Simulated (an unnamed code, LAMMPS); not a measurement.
**Charge trapping in glassy 29BaO-71TiO2 (mol %) (65 atoms)**

Aim: add and remove one electron in glassy 29BaO-71TiO2 (mol %) (65 atoms), with atoms held and relaxed, and read trapping energy and localisation.

Method: Kohn-Sham DFT, LDA, PAW (set soft_1), plane waves, in the unnamed code.

### Step 1. The starting structure

The cell holds 65 atoms: 7 Ba, 17 Ti and 41 O. Its edges and angles: a = 9.834 Å, b = 9.834 Å, c = 9.834 Å, α = 90.0°, β = 90.0°, γ = 90.0°. 65 atoms (7 Ba, 17 Ti, 41 O) placed at random at 4.42 g/cm³, melted at 4000 K for 10 ps at fixed volume with the Morse and Coulomb pair potential with partial charges (Pedone, Malavasi, Menziani, Cormack and Segre, J. Phys. Chem. B 110, 11780 (2006)). Quenched from 4000 K to 300 K at 10 K/ps and fixed volume, held 10 ps at zero pressure, then minimised at fixed cell.

Limits known from the start: The quench rate of 10 K/ps far exceeds what a furnace or splat quench reaches, so expect more defects and frozen-in strain than in a real sample. The network of bonds at the start is that of the classical potential that made the cell, and needn't be the one that DFT or experiment would give. The Brillouin zone is sampled at Γ only, in a cell whose shortest periodic width is 10 Å. No spin–orbit coupling is included, so levels derived from the heavy atoms are approximate.

### Step 2. Single point at the start

The forces at the start show how far the geometry lies from a minimum of this functional.

Contents of input.yaml:

```yaml
crystal:
  lattice:
    - [9.83355, 0.0, 0.0]
    - [0.0, 9.83355, 0.0]
    - [0.0, 0.0, 9.83355]
  atoms:
    - { symbol: Ba, position: [0.96473, 0.66948, 0.57362] }
    - { symbol: Ba, position: [0.33686, 0.66266, 0.11551] }
    - { symbol: Ba, position: [0.4686, 0.21545, 0.66589] }
    - { symbol: Ba, position: [0.00648, 0.18697, 0.68254] }
    - { symbol: Ba, position: [0.1386, 0.24847, 0.3756] }
    - { symbol: Ba, position: [0.72333, 0.77646, 0.1408] }
    - { symbol: Ba, position: [0.64071, 0.16055, 0.0811] }
    - { symbol: Ti, position: [0.27889, 0.27202, 0.00229] }
    - { symbol: Ti, position: [0.61991, 0.65003, 0.49202] }
    - { symbol: Ti, position: [0.4589, 0.34924, 0.28528] }
    - { symbol: Ti, position: [0.07575, 0.86482, 0.86575] }
    - { symbol: Ti, position: [0.42188, 0.93618, 0.93407] }
    - { symbol: Ti, position: [0.42773, 0.9855, 0.30091] }
    - { symbol: Ti, position: [0.30262, 0.56317, 0.49058] }
    - { symbol: Ti, position: [0.79739, 0.3549, 0.36306] }
    - { symbol: Ti, position: [0.96997, 0.1492, 0.05839] }
    - { symbol: Ti, position: [0.83109, 0.44738, 0.91761] }
    - { symbol: Ti, position: [0.78193, 0.00161, 0.45028] }
    - { symbol: Ti, position: [0.03269, 0.54563, 0.19659] }
    - { symbol: Ti, position: [0.16294, 0.50186, 0.81185] }
    - { symbol: Ti, position: [0.72542, 0.87725, 0.77541] }
    - { symbol: Ti, position: [0.28232, 0.91426, 0.59197] }
    - { symbol: Ti, position: [0.05944, 0.90118, 0.26978] }
    - { symbol: Ti, position: [0.52235, 0.60261, 0.79571] }
    - { symbol: O, position: [0.12074, 0.6796, 0.84498] }
    - { symbol: O, position: [0.39256, 0.3677, 0.11608] }
    - { symbol: O, position: [0.03348, 0.72837, 0.22279] }
    - { symbol: O, position: [0.41931, 0.16863, 0.29097] }
    - { symbol: O, position: [0.65693, 0.01789, 0.3199] }
    - { symbol: O, position: [0.5168, 0.7373, 0.92265] }
    - { symbol: O, position: [0.3926, 0.13506, 0.94762] }
    - { symbol: O, position: [0.86359, 0.53665, 0.07447] }
    - { symbol: O, position: [0.95923, 0.46772, 0.79218] }
    - { symbol: O, position: [0.72032, 0.49142, 0.49131] }
    - { symbol: O, position: [0.94262, 0.46642, 0.33769] }
    - { symbol: O, position: [0.74065, 0.77786, 0.43327] }
    - { symbol: O, position: [0.3917, 0.39556, 0.4441] }
    - { symbol: O, position: [0.14362, 0.20272, 0.10304] }
    - { symbol: O, position: [0.62634, 0.97832, 0.88764] }
    - { symbol: O, position: [0.36104, 0.52458, 0.8455] }
    - { symbol: O, position: [0.24846, 0.74162, 0.51278] }
    - { symbol: O, position: [0.65892, 0.48243, 0.85778] }
    - { symbol: O, position: [0.81297, 0.2051, 0.47257] }
    - { symbol: O, position: [0.3894, 0.91875, 0.74701] }
    - { symbol: O, position: [0.20403, 0.5344, 0.32343] }
    - { symbol: O, position: [0.46954, 0.59716, 0.60745] }
    - { symbol: O, position: [0.23294, 0.94602, 0.28694] }
    - { symbol: O, position: [0.66737, 0.71995, 0.69639] }
    - { symbol: O, position: [0.85597, 0.26622, 0.95095] }
    - { symbol: O, position: [0.63778, 0.35604, 0.27149] }
    - { symbol: O, position: [0.46662, 0.9252, 0.12943] }
    - { symbol: O, position: [0.19893, 0.317, 0.84622] }
    - { symbol: O, position: [0.50857, 0.63414, 0.3421] }
    - { symbol: O, position: [0.18588, 0.49242, 0.61969] }
    - { symbol: O, position: [0.9498, 0.98342, 0.14857] }
    - { symbol: O, position: [0.23695, 0.88578, 0.97045] }
    - { symbol: O, position: [0.1128, 0.89963, 0.68744] }
    - { symbol: O, position: [0.12847, 0.48293, 0.05393] }
    - { symbol: O, position: [0.75717, 0.98367, 0.63181] }
    - { symbol: O, position: [0.87841, 0.82237, 0.85709] }
    - { symbol: O, position: [0.9603, 0.95836, 0.4133] }
    - { symbol: O, position: [0.01947, 0.04643, 0.9077] }
    - { symbol: O, position: [0.24514, 0.09564, 0.56048] }
    - { symbol: O, position: [0.44015, 0.92708, 0.47188] }
    - { symbol: O, position: [0.88993, 0.23896, 0.21305] }
kpoints:
  mp_grid: { grid: [1, 1, 1] }
hamiltonian:
  xc: lda
  pseudopotentials: { kind: paw, paw: { folder: soft_1 }, xc_functional: pbe }
scf:
  occupations: { method: fixed }
output:
  forces: true
```

Started as:

```console
dft run input.yaml --threads 4 --pin off --max-ram 8192MiB --backend cpu --events-out ev --progress --plain --runs-dir out
```

Numbers of over 12 decimals in the logs are rounded to 6 here.

The log of the run:

```text
[...]
Pseudopotentials: kind: paw
Pseudopotential: Ba, paw, valence charge 10, recommended cutoff 420 eV (normal), soft_1/Ba.paw
Pseudopotential: Ti, paw, valence charge 12, recommended cutoff 420 eV (normal), soft_1/Ti.paw
Pseudopotential: O, paw, valence charge 6, recommended cutoff 420 eV (normal), soft_1/O.paw
[... 3 lines on functional and potentials left out ...]
Crystal: 65 atoms, lattice volume = 950.892 Å³
Basis set: ecut = 420 eV, 18805 PW (Γ)
Bands: 325, of which v1, the nominal top of the filled ones, is band 260 counted from 1 (259 counted from 0)
Symmetry: 1 space group operations
Space group: P1 (ITA 1), of the structure as read, at distance tolerance 9.8e-5 Å
k-points: 1
[... 10 lines on functional and potentials left out ...]
Initial density: superposition of atomic densities (chi_scale 0.1, normalization cell, long waves kept (reshape's long-wave potential 0.34 eV rms))
Initial wavefunctions: pseudopotential atomic-orbital guess
[...]
SCF iter   1: F=—  HF=-104981.277157 eV  |F-HF|=—  |Δ(HF+E_count)|=         —  Δρ=4.92e-2  dr2=3.66e1  ethr=3.10e-3  ⟨swp⟩=9.0  Hψ=1301  notcnv=0  defer=61
preconditioner: auto → Resta (q_TF=auto, 2.467 Å⁻¹)  ε∞=5.7  [insulator: Δε(μ)=1.683 eV  Ē_g=10.673 eV  n_scr=250 (ndim 8)  ℏωp=23.2 eV  f_vac=0.005  ε∞_Penn≈5.7]
[...]
SCF iter  15: F=—  HF=-104971.050671 eV  |F-HF|=—  |Δ(HF+E_count)|=   2.88e-8  Δρ=3.50e-6  dr2=1.48e-7  ethr=1.32e-10  ⟨swp⟩=2.0  Hψ=425  notcnv=0  defer=59
SCF iter  16: F=-104971.050671 eV  HF=-104971.050671 eV  |F-HF|=1.46e-8  |Δ(HF+E_count)|=   1.45e-8  Δρ=1.97e-6  dr2=4.35e-8  ethr=1.92e-11  ⟨swp⟩=4.0  Hψ=870  notcnv=0
SCF 1 converged in 16 iterations: F = -104971.050671 eV  dr2 = 4.35e-8
[...]
SCF converged after 16 iterations
Free energy (F): -104971.050671 eV
Harris-Foulkes:  -104971.050671 eV  (|F-HF|=1.46e-8)
Internal energy: -104971.050671 eV  (E = F + TS)
E sigma→0 (E₀):  -104971.050671 eV
Fermi energy:    6.545635 eV
--- Per-component energies (eV) ---
[...]
Σ components = -104971.050671   (vs F -104971.050671, Δ=0.00e0)
--- Forces (eV/Å), atoms counted from 1 ---
  atom   1  Ba    -0.14136845     0.09821603     0.10657901
  atom   2  Ba    -0.22651290    -0.39359384    -0.08015443
  atom   3  Ba    -0.85247748    -0.44759020    -0.22030929
  atom   4  Ba     0.01074955    -0.77620025     1.58327810
[...]
atom  65  O     -0.24055662    -0.03754869     0.07655458
  max |Σ_I F_I| component: 3.39e-5 eV/Å
```

Elapsed: 11 s, on 4 threads of Arm Neoverse V2, shared host; peak memory 1.1 GiB; 40 s of CPU time.

The r.m.s. force at the start is 0.58 eV/Å.

### Step 3. Relaxation

The atoms are relaxed in the fixed cell, aiming at the force tolerance of the input.

Contents of input.yaml:

```yaml
crystal:
  lattice:
    - [9.83355, 0.0, 0.0]
    - [0.0, 9.83355, 0.0]
    - [0.0, 0.0, 9.83355]
  atoms:
    [... the 65 atom lines of step 2 ...]
kpoints:
  mp_grid: { grid: [1, 1, 1] }
hamiltonian:
  xc: lda
  pseudopotentials: { kind: paw, paw: { folder: soft_1 }, xc_functional: pbe }
scf:
  occupations: { method: fixed }
output:
  forces: true
relax:
  f_tol: 0.05
  max_steps: 120
```

The log of the run:

```text
[...]
Crystal: 65 atoms, lattice volume = 950.892 Å³
Basis set: ecut = 420 eV, 18805 PW (Γ)
Bands: 325, of which v1, the nominal top of the filled ones, is band 260 counted from 1 (259 counted from 0)
Symmetry: 1 space group operations
[...]
k-points: 1
[...]
SCF iter   1: F=—  HF=-104981.277185 eV  |F-HF|=—  |Δ(HF+E_count)|=         —  Δρ=4.92e-2  dr2=3.66e1  ethr=3.10e-3  ⟨swp⟩=9.0  Hψ=1301  notcnv=0  defer=61
[...]
SCF iter  10: F=—  HF=-104971.050670 eV  |F-HF|=—  |Δ(HF+E_count)|=   5.72e-5  Δρ=1.01e-4  dr2=1.31e-4  ethr=5.98e-8  ⟨swp⟩=2.0  Hψ=419  notcnv=0  defer=63
SCF iter  11: F=-104971.050656 eV  HF=-104971.050668 eV  |F-HF|=1.21e-5  |Δ(HF+E_count)|=   2.04e-6  Δρ=5.17e-5  dr2=3.62e-5  ethr=1.20e-8  ⟨swp⟩=2.0  Hψ=1011  notcnv=0
SCF 1 converged in 11 iterations: F = -104971.050656 eV  dr2 = 3.62e-5
[...]
relax step   1: F+E_penalty+E_count = -104971.05065579 eV  Δ(F+E_penalty+E_count) = +0.000e0 eV  max|allowed force component| = 1.688e0 eV/Å  Δτ_max = 0.0000 Å  (11 SCF iters, dr2 threshold 6.25e-5 eV, accepted)
[...]
relax step   2: F+E_penalty+E_count = -104972.50873644 eV  Δ(F+E_penalty+E_count) = -1.458e0 eV  max|allowed force component| = 1.139e0 eV/Å  Δτ_max = 0.1966 Å  (7 SCF iters, dr2 threshold 1.00e-4 eV, accepted)
[...]
relax step   3: F+E_penalty+E_count = -104973.21822207 eV  Δ(F+E_penalty+E_count) = -7.095e-1 eV  max|allowed force component| = 5.904e-1 eV/Å  Δτ_max = 0.1950 Å  (8 SCF iters, dr2 threshold 8.11e-5 eV, accepted)
relax step   4: F+E_penalty+E_count = -104973.62200149 eV  Δ(F+E_penalty+E_count) = -4.038e-1 eV  max|allowed force component| = 6.715e-1 eV/Å  Δτ_max = 0.1945 Å  (7 SCF iters, dr2 threshold 9.37e-5 eV, accepted)
relax step   5: F+E_penalty+E_count = -104973.95547464 eV  Δ(F+E_penalty+E_count) = -3.335e-1 eV  max|allowed force component| = 6.828e-1 eV/Å  Δτ_max = 0.1915 Å  (7 SCF iters, dr2 threshold 1.00e-4 eV, accepted)
relax step   6: F+E_penalty+E_count = -104974.15093552 eV  Δ(F+E_penalty+E_count) = -1.955e-1 eV  max|allowed force component| = 7.956e-1 eV/Å  Δτ_max = 0.1840 Å  (7 SCF iters, dr2 threshold 1.00e-4 eV, accepted)
relax step   7: F+E_penalty+E_count = -104974.45601170 eV  Δ(F+E_penalty+E_count) = -3.051e-1 eV  max|allowed force component| = 3.860e-1 eV/Å  Δτ_max = 0.2000 Å  (7 SCF iters, dr2 threshold 1.00e-4 eV, accepted)
relax step   8: F+E_penalty+E_count = -104974.58461384 eV  Δ(F+E_penalty+E_count) = -1.286e-1 eV  max|allowed force component| = 4.317e-1 eV/Å  Δτ_max = 0.1669 Å  (9 SCF iters, dr2 threshold 3.51e-5 eV, accepted)
relax step   9: F+E_penalty+E_count = -104974.66377727 eV  Δ(F+E_penalty+E_count) = -7.916e-2 eV  max|allowed force component| = 3.177e-1 eV/Å  Δτ_max = 0.0664 Å  (7 SCF iters, dr2 threshold 4.39e-5 eV, accepted)
relax step  10: F+E_penalty+E_count = -104974.74392579 eV  Δ(F+E_penalty+E_count) = -8.015e-2 eV  max|allowed force component| = 4.616e-1 eV/Å  Δτ_max = 0.2000 Å  (8 SCF iters, dr2 threshold 5.47e-5 eV, accepted)
relax step  11: F+E_penalty+E_count = -104974.81424707 eV  Δ(F+E_penalty+E_count) = -7.032e-2 eV  max|allowed force component| = 2.384e-1 eV/Å  Δτ_max = 0.0975 Å  (6 SCF iters, dr2 threshold 1.00e-4 eV, accepted)
relax step  12: F+E_penalty+E_count = -104974.85210656 eV  Δ(F+E_penalty+E_count) = -3.786e-2 eV  max|allowed force component| = 2.177e-1 eV/Å  Δτ_max = 0.2000 Å  (8 SCF iters, dr2 threshold 1.52e-5 eV, accepted)
relax step  13: F+E_penalty+E_count = -104974.87142291 eV  Δ(F+E_penalty+E_count) = -1.932e-2 eV  max|allowed force component| = 1.131e-1 eV/Å  Δτ_max = 0.0505 Å  (7 SCF iters, dr2 threshold 1.26e-5 eV, accepted)
relax step  14: F+E_penalty+E_count = -104974.86674442 eV  Δ(F+E_penalty+E_count) = +4.678e-3 eV  max|allowed force component| = 2.282e-1 eV/Å  Δτ_max = 0.2000 Å  (9 SCF iters, dr2 threshold 3.46e-6 eV, rejected (line search))
relax step  15: F+E_penalty+E_count = -104974.89448442 eV  Δ(F+E_penalty+E_count) = -2.306e-2 eV  max|allowed force component| = 8.738e-2 eV/Å  Δτ_max = 0.0977 Å  (12 SCF iters, accepted)
relax step  16: F+E_penalty+E_count = -104974.90527128 eV  Δ(F+E_penalty+E_count) = -1.079e-2 eV  max|allowed force component| = 7.404e-2 eV/Å  Δτ_max = 0.1000 Å  (11 SCF iters, accepted)
relax step  17: F+E_penalty+E_count = -104974.90868333 eV  Δ(F+E_penalty+E_count) = -3.412e-3 eV  max|allowed force component| = 1.048e-1 eV/Å  Δτ_max = 0.0380 Å  (7 SCF iters, dr2 threshold 3.27e-6 eV, accepted)
relax step  18: F+E_penalty+E_count = -104974.91133054 eV  Δ(F+E_penalty+E_count) = -2.647e-3 eV  max|allowed force component| = 5.426e-2 eV/Å  Δτ_max = 0.0093 Å  (5 SCF iters, dr2 threshold 7.89e-6 eV, accepted)
relax step  19: F+E_penalty+E_count = -104974.91080049 eV  Δ(F+E_penalty+E_count) = +5.301e-4 eV  max|allowed force component| = 9.991e-2 eV/Å  Δτ_max = 0.0298 Å  (9 SCF iters, rejected (line search))
[...]
relax step  20: F+E_penalty+E_count = -104974.91351151 eV  Δ(F+E_penalty+E_count) = -2.181e-3 eV  max|allowed force component| = 4.788e-2 eV/Å  Δτ_max = 0.0144 Å  (9 SCF iters, accepted)
SCF converged after 9 iterations
Free energy (F): -104974.913512 eV
[...]
Internal energy: -104974.913512 eV  (E = F + TS)
E sigma→0 (E₀):  -104974.913512 eV
Fermi energy:    6.262357 eV
[...]
Σ components = -104974.913512   (vs F -104974.913512, Δ=0.00e0)
--- Forces (eV/Å), atoms counted from 1 ---
  atom   1  Ba    -0.00186765    -0.00193400    -0.00543225
  atom   2  Ba    -0.00384256    -0.00154476     0.00430651
  atom   3  Ba     0.01662404    -0.01443304     0.01567641
  atom   4  Ba     0.00384406    -0.00320687    -0.00569325
[...]
atom  65  O      0.00245791     0.00101977     0.00344626
  max |Σ_I F_I| component: 8.74e-5 eV/Å
--- Relaxed structure (20 steps of the walk, 18 accepted, 0 SCFs on fresh bases) ---
  F+E_penalty+E_count = -104974.91351151 eV   max|allowed force component| = 4.788e-2 eV/Å
  atoms:
    - { symbol: Ba, position: [0.957726, 0.673479, 0.602948] }
    - { symbol: Ba, position: [0.341840, 0.670370, 0.097567] }
    - { symbol: Ba, position: [0.414464, 0.253775, 0.682822] }
    - { symbol: Ba, position: [-0.0014278, 0.171826, 0.712583] }
[...]
- { symbol: O, position: [0.876821, 0.238872, 0.209875] }
```

Elapsed: 2 min, on 4 threads; peak memory 1.1 GiB; 7.5 min of CPU time.

The relaxation converged after 20 steps, 3.86 eV below its start, with a largest force component of 0.048 eV/Å.

(Part 1 of 5 ends here.)

[Logs are printed without paths, hosts, clocks, repeated set-up lines and the standing remarks that a program may print on its own settings, such as how far it seeks lower states.]

[Hosts, paths, dates, database ids (printed as entryN), source tags and the programs' standing remarks are cut or masked in the printed files.]
